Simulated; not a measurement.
# V_C (site 2) in SiC (P6_3mc), charge −1, part 2 of 2

How does the lattice of SiC (P6_3mc) respond to V_C (site 2) at charge −1, and which states lie at the filling edge? The model is a cell of 108 host atoms with 1 C taken out.

Plane-wave PAW DFT, r2SCAN; relaxation and single points of a defect supercell at fixed charge in a uniform background.

So far: The starting structure; Relaxation, r2SCAN.

### 3. Single point on the relaxed structure

Level of this step: plane-wave PAW DFT, r2SCAN; single point of a charged defect supercell on the structure relaxed with r2SCAN; PAW set soft_1.

Defect states can disperse in a cell of this size, so the energy is taken again at a 2×2×2 shifted mesh, on the relaxed structure. This run also reports how far each state near the gap is spread, and the spin density at the nuclei.

The sampling is now a 2×2×2 shifted mesh.

qm1_M1.point/input.yaml reads:

```yaml
crystal:
  checkpoint: "../qm1_M1.relax.run"
  host: checkpoint
total_charge: -1
basis:
  ecutwfc: 500
  xc_grid: 2
hamiltonian:
  xc: r2scan
  pseudopotentials: { kind: paw, paw: { folder: soft_1 } }
kpoints:
  mp_grid: { grid: [2, 2, 2], shift: [0.5, 0.5, 0.5] }
magnetization:
  spin_polarized: true
  initial_magnetization: 1
  spin_locking: { lock_magnetization: hard }
scf:
  occupations: { method: fermi_dirac, width: 0.01 }
  max_iter: 80
output:
  forces: true
  eigenvalues: true
  charged_corrections:
    epsilon: [7.09, 7.09, 7.35]
    static_epsilon: [10.43, 10.43, 10.95]
    defect_position: [0.666667, 0.666667, 0.374367]
  eigenstates: { localisation: true }
  populations: true
  efg: {}
checkpoint:
  read: "../qm1_M1.relax.run"
  write: "../qm1_M1.point.run"
  compress: false
  write_wavefunctions: false
  write_every: 100000
```

Run with:

```console
$ dft run input.yaml --threads 8 --pin off --max-ram 15073MiB --backend cpu --events-out ev --progress --plain --runs-dir out
```

Numbers of over 12 decimals in the logs are rounded to 6 here.

What it wrote:

```text
[...]
crystal.checkpoint: the structure is that of <dir>, a `relax` run, at its step 20: its result, under r2scan at a charge of -1 e; 107 atoms read, 0 with a starting moment; crystal.structure_sha256 for this input is
[...]
Crystal: 107 atoms, lattice volume = 1116.095 Å³
Basis set: ecut = 500 eV, 28399 PW (Γ), exchange–correlation on 144×144×240 points (8 copies of the dense FFT grid, shifted against one another)
Bands: 322, of which v1, the nominal top of the filled ones, is band 215 counted from 1 (214 counted from 0)
Symmetry: 1 space group operations
[...]
k-points: 4 of 8 (time reversal used)
[...]
Stability of the state it starts from, as read at its close in the collinear treatment: not read, because the mixer in use, unlike msr1, does not test its closes by its own steps (another_mixer); its run was given moments
Starting moments: Σ|m| = 1 μB on 107 of 107 sites; this step starts from the density that it was given
[...]
SCF iter  12: F=-47863.665180 eV  HF=-47863.665180 eV  |F-HF|=2.91e-11  |Δ(HF+E_count)|=   4.29e-9  Δρ=3.04e-7 (↑2.93e-7 ↓3.04e-7)  dr2=3.21e-9  dr2_τ=1.22e-11  dr2_m=1.12e-10  M=1.000 μB ∫|m|=1.185 μB  ethr=2.40e-12  ⟨swp⟩=3.5  Hψ=5616  notcnv=0
SCF 1 converged in 12 iterations: F = -47863.665180 eV  dr2 = 3.21e-9
[...]
this state was not tested for a lower state beside it, because the mixer in use, unlike msr1, does not test its closes by its own steps (another_mixer; see scf.mixing.algorithm and scf.lower_state_search)
SCF converged after 12 iterations
Magnetization: 1.0000 μB (215.0000 up, 214.0000 down)
Absolute magnetization: 1.1889 μB (∫|ρ↑−ρ↓|, with the PAW one-centre terms)
[...]
Per-site moments (μB) at R_I (Å): [(3.806219524306741e-5, 0.776756), (0.00415747, 0.764508), (0.000117501, 0.774574), [... 104 left out ...]
Free energy (F): -47863.665180 eV
[...]
Internal energy: -47863.665180 eV  (E = F + TS)
E sigma→0 (E₀):  -47863.665180 eV
Fermi energy:    11.521448 (↑ 11.584422, ↓ 11.376787) eV
[...]
--- Forces (eV/Å), atoms counted from 1 ---
  atom   1  Si     0.05142573    -0.02612844     0.03141152
  atom   2  Si     0.06589265    -0.04387054    -0.08318588
  [... 29 atoms left out ...]
  atom  32  C      0.05573978    -0.02148604    -0.01717679
  [... 17 atoms left out ...]
  atom  50  Si     0.03210634    -0.00261641    -0.10973010
  [... 8 atoms left out ...]
  atom  59  C      0.03617774     0.01610393     0.03506058
  [... 2 atoms left out ...]
  atom  62  Si    -0.10267481     0.03342759    -0.18203650
  [... 8 atoms left out ...]
  atom  71  C     -0.07746104     0.04575716     0.02049030
  [... 8 atoms left out ...]
  atom  80  C      0.13415930    -0.03301773     0.01080131
  [... 11 atoms left out ...]
  atom  92  C      0.04950624    -0.04444323    -0.01662083
  [... 5 atoms left out ...]
  atom  98  Si     0.12583323    -0.07874082    -0.13954865
  [... 2 atoms left out ...]
  atom 101  Si     0.00226227    -0.11829994     0.11465023
  [... 3 atoms left out ...]
  atom 105  C      0.07619685     0.00578562    -0.03685668
  [... 2 atoms left out ...]
  max |Σ_I F_I| component: 5.94e-2 eV/Å
--- PAW observables at the nuclei: V_zz in 10²¹ V/m², potentials from the cell's mean, atoms counted from 1 ---
  [... 62 lines on atoms farther from the defect left out ...]
  atom  32  C  V_zz =    +0.657309   η = 0.5623   by run symmetry: allowed
            electrostatic potential = -418.449149 V   contact ρ = 865.659573 e/Å³   contact ρ_s (e/Å³): all electrons -0.016150, valence -0.017481
  [... 34 lines on atoms farther from the defect left out ...]
  atom  50  Si V_zz =    +2.595934   η = 0.1836   by run symmetry: allowed
[...]
atom  59  C  V_zz =    +0.465216   η = 0.7763   by run symmetry: allowed
[...]
atom  62  Si V_zz =    +2.206153   η = 0.4511   by run symmetry: allowed
[...]
atom  71  C  V_zz =    +0.701811   η = 0.3324   by run symmetry: allowed
[...]
atom  80  C  V_zz =    +1.274398   η = 0.3211   by run symmetry: allowed
[...]
atom  92  C  V_zz =    +1.319232   η = 0.3207   by run symmetry: allowed
[...]
atom  98  Si V_zz =    +1.277224   η = 0.8543   by run symmetry: allowed
[...]
atom 101  Si V_zz =    -1.915832   η = 0.9606   by run symmetry: allowed
[...]
atom 105  C  V_zz =    +0.609806   η = 0.2748   by run symmetry: allowed
[...]
F Makov-Payne    = n/a  (the rows are of the electrons' constant alone; dft place-levels tells what screens the charge)
[...]
--- Band table (eV; the first three rows and the last of 8) ---
[...]
[... further k-points left out ...]
--- Löwdin populations: 107 sites ---
  site symbol       q [e]    m [muB]
     0     Si      2.9394     0.0002
     1     Si      2.9243     0.0063
  [... 29 atoms left out ...]
    31      C      4.9573    -0.0028
  [... 17 atoms left out ...]
    49     Si      3.2992     0.0844
  [... 8 atoms left out ...]
    58      C      4.9474     0.0289
  [... 2 atoms left out ...]
    61     Si      3.2839     0.0851
  [... 8 atoms left out ...]
    70      C      4.9417     0.0023
  [... 8 atoms left out ...]
    79      C      4.9459     0.0234
  [... 11 atoms left out ...]
    91      C      4.9380     0.0055
  [... 5 atoms left out ...]
    97     Si      3.3103     0.2401
  [... 2 atoms left out ...]
   100     Si      3.4161     0.2063
  [... 3 atoms left out ...]
   104      C      4.9497     0.0418
  [... 2 atoms left out ...]
  spilling = 0.010426 (of n_electrons = 429.000000)
```

Run time: 7.6 min. Hardware: 8 threads of Arm Neoverse N1, shared host; peak memory 11 GiB.

Under r2SCAN at a 2×2×2 shifted mesh the largest force component on this structure is 0.18 eV/Å, so it isn't at rest in these settings.

From eigenstates.tsv, first k-point; energies on the run's zero. The participation number counts the atoms that a state is spread over, of 107; bands count from 0.

```
spin  band  energy (eV)  occupation  participation  largest share on  share
down   208        8.626        1.00           70.6               C59   0.03
down   209        8.760        1.00           73.0              C107   0.03
down   210        8.845        1.00           72.4               C34   0.02
down   211        8.911        1.00           72.8               C95   0.03
down   212        9.007        1.00           78.9               C23   0.02
down   213       10.663        1.00           12.9              Si50   0.15
down   214       11.784        0.00           26.6              Si98   0.11
down   215       12.053        0.00           24.7              Si62   0.11
down   216       12.179        0.00           85.1              Si50   0.03
down   217       12.413        0.00           75.1             Si101   0.04
down   218       12.494        0.00           96.1             Si101   0.02
  up   209        8.748        1.00           72.9              C107   0.03
  up   210        8.837        1.00           72.4               C95   0.02
  up   211        8.896        1.00           73.4               C95   0.03
  up   212        8.996        1.00           78.5               C20   0.02
  up   213       10.490        1.00           11.9              Si50   0.18
  up   214       10.989        1.00           12.4             Si101   0.20
  up   215       11.912        0.00           22.8              Si62   0.11
  up   216       12.146        0.00           98.5              Si50   0.02
  up   217       12.324        0.00           71.7             Si101   0.04
  up   218       12.456        0.00           96.8              Si39   0.02
  up   219       12.584        0.00           76.6              Si62   0.03
```

Under r2SCAN at the first k-point of a 2×2×2 shifted mesh, the highest filled state is spin up, spread over 12 of 107 atoms, and the lowest empty one, 0.79 eV above it, is spin down, spread over 27 of 107 atoms.

Valence electrons by atom (Löwdin), nearest atoms first, with the excess over far atoms of the same element, which can also hold differences between inequivalent host sites (the log counts sites from 0):

```
 atom  distance from the centre (Å)  electrons  excess
 Si62                          1.70      3.284   0.334
 Si98                          1.77      3.310   0.361
 Si50                          1.80      3.299   0.349
Si101                          1.84      3.416   0.466
  C92                          2.98      4.938  -0.044
  C80                          3.02      4.946  -0.036
 C105                          3.03      4.950  -0.032
  C32                          3.03      4.957  -0.025
```

The largest moments in the atoms' spheres: Si98 0.06, Si101 0.04, C105 0.03, C59 0.02, C56 0.02, C8 0.02 μB.

Isotropic hyperfine couplings from the contact spin densities (Fermi contact term with core polarisation, no dipolar part), the largest:

```
 atom  isotope  distance from the centre (Å)  contact spin density (e/Å³)  A (MHz)
 Si98     29Si                          1.77                         2.11   -277.8
Si101     29Si                          1.84                         1.77   -232.7
 Si50     29Si                          1.80                        0.775   -102.1
 C105      13C                          3.03                        0.315     52.5
 Si62     29Si                          1.70                        0.318    -41.9
  C80      13C                          3.02                        0.198     33.1
  C59      13C                          3.08                        0.169     28.1
 Si28     29Si                          4.70                        0.202    -26.6
 Si51     29Si                          4.74                        0.146    -19.2
   C8      13C                          3.12                        0.107     17.9
```

From the caveats of place-levels on the r2SCAN run of this state at a 2×2×2 shifted mesh, each cut to its opening words:

- charge −1 (1 μB): its sublattices stand up to 0.0242 Å off the host's, which by the two runs' forces adds about +0.01 eV to its energy against the host's, and moves the band [...]
- charge −1 (1 μB): flagged: stability check not made

### 4. What came out

```yaml
charge: −1
total_moment: 1.00 μB, locked in the input
energy_gained_in_the_first_finished_relaxation_of_this_state_as_set_up: 3.83 eV, from the randomly displaced start
largest_displacement_from_the_ideal_sites: 0.25 Å
atoms_nearest_to_the_centre: Si 1.70, Si 1.77, Si 1.80, Si 1.84, C 2.98, C 3.02, C 3.03, C 3.03, C 3.05, C 3.08 Å
correction_by_place_levels_image_charge_and_alignment_r2scan: 0.24 eV
highest_filled_state_at_the_first_k_point: spin up, spread over 12 of 107 atoms
lowest_empty_state_at_the_first_k_point: 0.79 eV above it, spin down, spread over 27 of 107 atoms
```

**Reading.** At charge −1 the cell relaxes by 3.83 eV from its start (a figure that depends in part on that start) in its first finished relaxation; after the last one (r2SCAN) atoms stand up to 0.25 Å from the ideal sites; at the first k-point the highest filled state is spread over 12 of 107 atoms and the lowest empty one lies 0.79 eV above it. place-levels (r2SCAN) holds charge −1 at 1 μB, and puts (0/−1) at 2.32 eV and (−1/−2) at 2.36 eV above the valence top, with a gap of 2.37 eV. The energy fell by 3.833 eV from the randomly displaced start; against the sites as typed, Si62 ends farthest off, by 0.25 Å, once the mean shift is taken out. Against a neutral run at the same places, place-levels reads the difference in charge as narrow (1.38 Å where it is widest against the cell, wide from 1.39 Å); the carrier so read can be that of either run. Limits: r2SCAN makes the gap too small and tends to spread out bound carriers; force components of up to 0.18 eV/Å remain in a run at the final settings.

[Logs are printed without paths, hosts, clocks, repeated set-up lines and the standing remarks that a program may print on its own settings, such as how far it seeks lower states.]

[Hosts, paths, dates, database ids (printed as entryN), source tags and the programs' standing remarks are cut or masked in the printed files.]

[A defect's name tells the site on which it was built; relaxed atoms can leave that site.]

[For some hosts the program warned that the k-mesh of the response run may be too coarse for force constants and the static dielectric constant; such warnings are not shown here.]
